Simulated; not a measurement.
**Cost against accuracy in the optics of TiSe2 (model structure)**

How far do the settings move the optical read-outs of TiSe2 (model structure)? The structure is a model built here, which may or may not match a known phase.

Main program and level: unnamed code; DFT, PBE, plane-wave PAW, default files, scalar-relativistic, independent-particle optical response without local fields.

This is a report of a sequence of runs, with most program output left out.

**1. The structure**

The cell holds 3 atoms: 2 Se and 1 Ti. Its edges and angles: a = 3.592 Å, b = 6.222 Å, c = 30.260 Å, α = 90.0°, β = 90.0°, γ = 30.0°. All S replaced by Se in a single layer of TiS2. Vacuum lies along c. The height across the vacuum is the one that the program set for its solve, not the one typed.

**2. Relaxation**

The structure was built or cut out here, so it is relaxed before any spectrum is computed.

This step: DFT, PBE, plane-wave PAW, default files, scalar-relativistic, relaxation.

input.yaml

```yaml
crystal:
  lattice:
    - [3.59247676, 0.0, 0.0]
    - [5.38871512, 3.11117612, 0.0]
    - [0.0, 0.0, 19.01053585]
  atoms:
    - { symbol: Se, position: [0.0, 0.33333333, 0.41504123] }
    - { symbol: Se, position: [0.0, 0.33333333, 0.58495877] }
    - { symbol: Ti, position: [0.0, 0.0, 0.5] }
  periodic: [true, true, false]
kpoints:
  mp_grid: { grid: [14, 14, 1] }
scf:
  occupations: { method: fermi_dirac, width: 0.05 }
hamiltonian:
  xc: pbe
  pseudopotentials: { kind: paw }
output:
  forces: true
  stress: true
relax:
  f_tol: 0.02
  max_steps: 50
  cell: {}
```

The run is started by

```
dft run input.yaml --threads 4 --pin off --max-ram 8192MiB --backend cpu --events-out ev --progress --plain --runs-dir out
```

Elapsed: 28 s, on 4 threads of AMD EPYC 7R13 (Zen 3), shared host; peak memory 0.83 GiB.

With the open boundary the program solves in a cell lengthened to 30.3 Å along the normal; volumes below are of that cell.

Relaxation path:

```tsv
step	energy less that of the first step (eV)	largest force component (eV/Å)	volume (Å³)
1	0.0000	0.2399	338.22
2	-0.0545	0.0889	321.23
3	-0.0524	0.1800	317.68
4	-0.0555	0.0005	319.66
5*	-0.0552	0.0004	319.66
```

Relaxation steps marked * repeat the geometry before them on a plane-wave basis chosen anew for their cell, so energy and pressure can jump there. Relaxation step 3 was tried and not accepted.

Forces are held to the 12 operations that the run works with; a distortion that breaks them can't arise in this run.

```tsv
cell as run	before	after	change
a (Å)	3.592	3.493	-2.8 %
b (Å)	6.222	6.049	-2.8 %
```

The relaxed structure:

```xyz
3
Lattice="3.4925 0.0000 0.0000 5.2388 3.0246 0.0000 0.0000 0.0000 30.2604" Properties=species:S:1:pos:R:3
Se    1.7463    1.0082    7.8859
Se    1.7463    1.0082   11.1247
Ti    0.0000    0.0000    9.5053
```

The relaxation ends with a largest force component of 4.0e-4 eV/Å.

**3. Spectrum**

With the density converged, the vertical transitions are summed over the zone.

This step: DFT, PBE, plane-wave PAW, default files, scalar-relativistic, independent-particle optical response without local fields.

input.yaml

```yaml
crystal:
  lattice:
    - [3.4925349144, 1.12e-08, 0.0]
    - [5.2388023618, 3.0246239763, 0.0]
    - [0.0, 0.0, 18.24]
  atoms:
    - { symbol: Se, position: [0.0, 0.3333333333, 0.4112172899] }
    - { symbol: Se, position: [0.0, 0.3333333333, 0.5887827101] }
    - { symbol: Ti, position: [0.0, 0.0, 0.5] }
kpoints:
  mp_grid: { grid: [15, 15, 1] }
scf:
  occupations: { method: fixed }
hamiltonian:
  xc: pbe
  pseudopotentials: { kind: paw }
output:
  optics:
    e_range: [0, 15]
    de: 0.05
    sigma: 0.1
    nscf_kmesh: { grid: [27, 27, 1] }
    bands: { spectra_wanted_up_to: 15 }
```

Wall time 50 s (4 threads); peak memory 1.7 GiB.

Read-outs, printed or worked out from the files:

```
static polarisability along x                         : 8.562 Å
onset (0.5 % absorbance, or the direct gap if higher) : 0.9323 eV
strongest absorbance peak                             : 3.479 eV
peak absorbance                                       : 21.13 %
least direct gap on the mesh                          : 0.9323 eV
bands summed                                          : 62
spectra valid up to                                   : 20.50 eV
program's estimate of the k-sum error in Im epsilon   : 0.07 %
electrons in the f-sum                                : 19.20
```

The absorbance of the free sheet, E ∥ x or y by photon energy; read off at these points:

```tsv
photon energy (eV)	absorbance of the free sheet, E ∥ x or y (%)
0.500	0
0.750	0.0831
1.000	8.76
1.250	5.07
1.500	4.00
1.750	4.19
2.000	1.51
2.250	0.794
2.500	0.689
2.750	12.0
3.000	15.6
3.250	19.1
3.500	21.1
3.750	17.3
4.000	12.2
4.250	13.3
4.300	14.1
4.500	9.73
4.750	10.0
5.000	13.7
5.100	14.7
5.250	11.6
5.500	4.67
5.750	3.38
6.000	2.95
6.250	3.64
6.500	3.75
6.750	3.25
7.000	4.38
7.250	4.13
7.500	2.82
7.750	9.02
8.000	9.61
8.250	9.34
8.500	14.5
8.650	16.3
8.750	15.4
9.000	12.2
9.150	14.6
9.250	13.9
9.500	13.5
9.750	14.1
10.000	13.4
10.250	12.2
10.500	8.99
10.750	7.57
11.000	8.91
11.250	11.5
11.500	11.9
11.750	10.4
12.000	7.24
12.250	7.13
12.500	7.95
12.750	8.11
13.000	6.24
13.250	6.63
13.500	6.66
13.750	5.38
14.000	5.35
14.250	5.99
14.500	6.00
14.750	5.52
15.000	4.95
```

**4. Biaxial strain, x +4.0 %, y +4.0 %**

How does the response follow a deformation of the cell?

input.yaml, the sections that differ from step 3:

```yaml
crystal:
  lattice:
    - [3.6322363109, 1.17e-08, 0.0]
    - [5.4483544563, 3.1456089353, 0.0]
    - [0.0, 0.0, 18.24]
  atoms:
    - { symbol: Se, position: [0.0, 0.3333333333, 0.4112172899] }
    - { symbol: Se, position: [0.0, 0.3333333333, 0.5887827101] }
    - { symbol: Ti, position: [0.0, 0.0, 0.5] }
kpoints:
  mp_grid: { grid: [14, 14, 1] }
# scf, hamiltonian, output: as in step 3
```

The job ended after 49 s (4 threads; peak memory 1.8 GiB; 3.2 min of CPU time).

Read-outs, printed or worked out from the files:

```
static polarisability along x                         : 6.907 Å
onset (0.5 % absorbance, or the direct gap if higher) : 1.059 eV
strongest absorbance peak                             : 3.274 eV
peak absorbance                                       : 21.75 %
least direct gap on the mesh                          : 0.8589 eV
bands summed                                          : 64
spectra valid up to                                   : 20.08 eV
program's estimate of the k-sum error in Im epsilon   : 0.74 %
electrons in the f-sum                                : 19.14
```

The atoms keep their fractional positions in the strained cell; they aren't relaxed.

The absorbance of the free sheet has structure finer than the step of the table below, so its rows give means over 0.5 eV, whole bins alone (the curve runs from 0 to 15 eV). Peaks (eV: height): base run 1.00: 8.76, 3.50: 21.1, 5.10: 14.7, 7.10: 5.84, 8.65: 16.3, 9.15: 14.6, 11.35: 13.1; biaxial strain, x +4.0 %, y +4.0 % 2.55: 12.3, 3.25: 21.7, 4.65: 14.2, 7.65: 12.2, 8.45: 14.2, 9.55: 14.1, 10.85: 12.3.

The runs together. Absorbance of the free sheet against photon energy; means over each step:

```tsv
photon energy (eV)	base run (%)	biaxial strain, x +4.0 %, y +4.0 % (%)
0.5	0.00506	0
1.0	5.35	1.46
1.5	4.38	5.29
2.0	1.83	2.58
2.5	2.67	8.66
3.0	16.4	16.4
3.5	19.7	17.3
4.0	13.3	10.5
4.5	11.0	12.3
5.0	13.0	7.13
5.5	5.55	2.48
6.0	3.27	3.97
6.5	3.62	3.73
7.0	4.31	3.53
7.5	3.83	7.85
8.0	9.77	10.0
8.5	13.5	12.6
9.0	13.5	12.1
9.5	13.7	13.2
10.0	13.4	10.6
10.5	9.51	8.39
11.0	8.88	10.3
11.5	12.2	9.28
12.0	7.89	7.01
12.5	7.98	7.57
13.0	6.64	5.77
13.5	6.31	5.55
14.0	5.47	6.25
14.5	6.08	5.98
```

The static polarisability goes from 8.56 to 6.91 Å, the least direct gap goes from 0.932 to 0.859 eV, the onset goes from 0.932 to 1.06 eV and the strongest peak goes from 3.48 to 3.27 eV, at about the same cost.

**5. Uniaxial strain, x +4.0 %**

Deforming the cell changes overlaps and with them gaps and oscillator strengths.

Edit input.yaml of step 4 so:

```diff
@@ -2,4 +2,4 @@
   lattice:
-    - [3.6322363109, 1.17e-08, 0.0]
-    - [5.4483544563, 3.1456089353, 0.0]
+    - [3.6322363109, 1.12e-08, 0.0]
+    - [5.4483544563, 3.0246239763, 0.0]
     - [0.0, 0.0, 18.24]
@@ -10,3 +10,3 @@
 kpoints:
-  mp_grid: { grid: [14, 14, 1] }
+  mp_grid: { grid: [15, 15, 1] }
 scf:
@@ -21,3 +21,3 @@
     sigma: 0.1
-    nscf_kmesh: { grid: [27, 27, 1] }
+    nscf_kmesh: { grid: [26, 26, 1] }
     bands: { spectra_wanted_up_to: 15 }
```

Wall time 1.7 min (4 threads); peak memory 3.6 GiB.

This step gave:

- static polarisability along x: 7.180 Å
- onset (0.5 % absorbance, or the direct gap if higher): 0.8635 eV
- strongest absorbance peak: 3.344 eV
- peak absorbance: 20.73 %
- least direct gap on the mesh: 0.8635 eV
- bands summed: 63
- spectra valid up to: 20.05 eV
- program's estimate of the k-sum error in Im epsilon: 0.73 %
- electrons in the f-sum: 19.17

The atoms keep their fractional positions in the strained cell; they aren't relaxed.

The static polarisability goes from 8.56 to 7.18 Å, the least direct gap goes from 0.932 to 0.863 eV, the onset goes from 0.932 to 0.863 eV and the strongest peak goes from 3.48 to 3.34 eV, at 2.1 times the base run's time.

**6. Runs side by side**

Times are for 4 threads of AMD EPYC 7R13 (Zen 3), shared host. The runs compared:

```tsv
no.	run	static polarisability along x (Å)	onset (0.5 % absorbance, or the direct gap if higher) (eV)	least direct gap on the mesh (eV)	strongest absorbance peak (eV)	time	memory (GiB)
1	spectrum	8.562	0.9323	0.9323	3.479	50 s	1.7
2	biaxial strain, x +4.0 %, y +4.0 %	6.907	1.059	0.8589	3.274	49 s	1.8
3	uniaxial strain, x +4.0 %	7.180	0.8635	0.8635	3.344	1.7 min	3.6
```

**7. What came out**

| Quantity | Value |
| --- | --- |
| static polarisability along x | 8.56 Å |
| onset (0.5 % absorbance, or the direct gap if higher) | 0.932 eV |
| strongest absorbance peak | 3.48 eV |
| peak absorbance | 21.1 % |

The static polarisability moves most in “biaxial strain, x +4.0 %, y +4.0 %” (-19 %) and “uniaxial strain, x +4.0 %” (-16 %). Lines 0.1 eV wide carry a tail of absorption under the direct gap, past the threshold already at 0.80 eV. Across the runs of step 6 the static polarisability along x runs from 6.91 Å (biaxial strain, x +4.0 %, y +4.0 %) to 8.56 Å (spectrum), while the wall time spans a factor of 2.1. Excitons and phonon-assisted transitions are missing, and so are local fields; PBE gaps are as a rule too small, which pulls the onset down and the polarisability up. In the base run ε includes the program's bounded estimate of what the bands above those summed add. In the base run the cell is 18.2 Å high, and the in-plane polarisability is (ε − 1) times that height over 4π; a run in another cell uses its own height. Besides steps told in other documents, this task had 1 step that the program refused or didn't finish and 1 step that ran out of time; those not told in a step above aren't shown.

[Logs are printed without paths, hosts, clocks, repeated set-up lines and the standing remarks that a program may print on its own settings, such as how far it seeks lower states.]

[Hosts, paths, dates, database ids (printed as entryN), source tags and the programs' standing remarks are cut or masked in the printed files.]
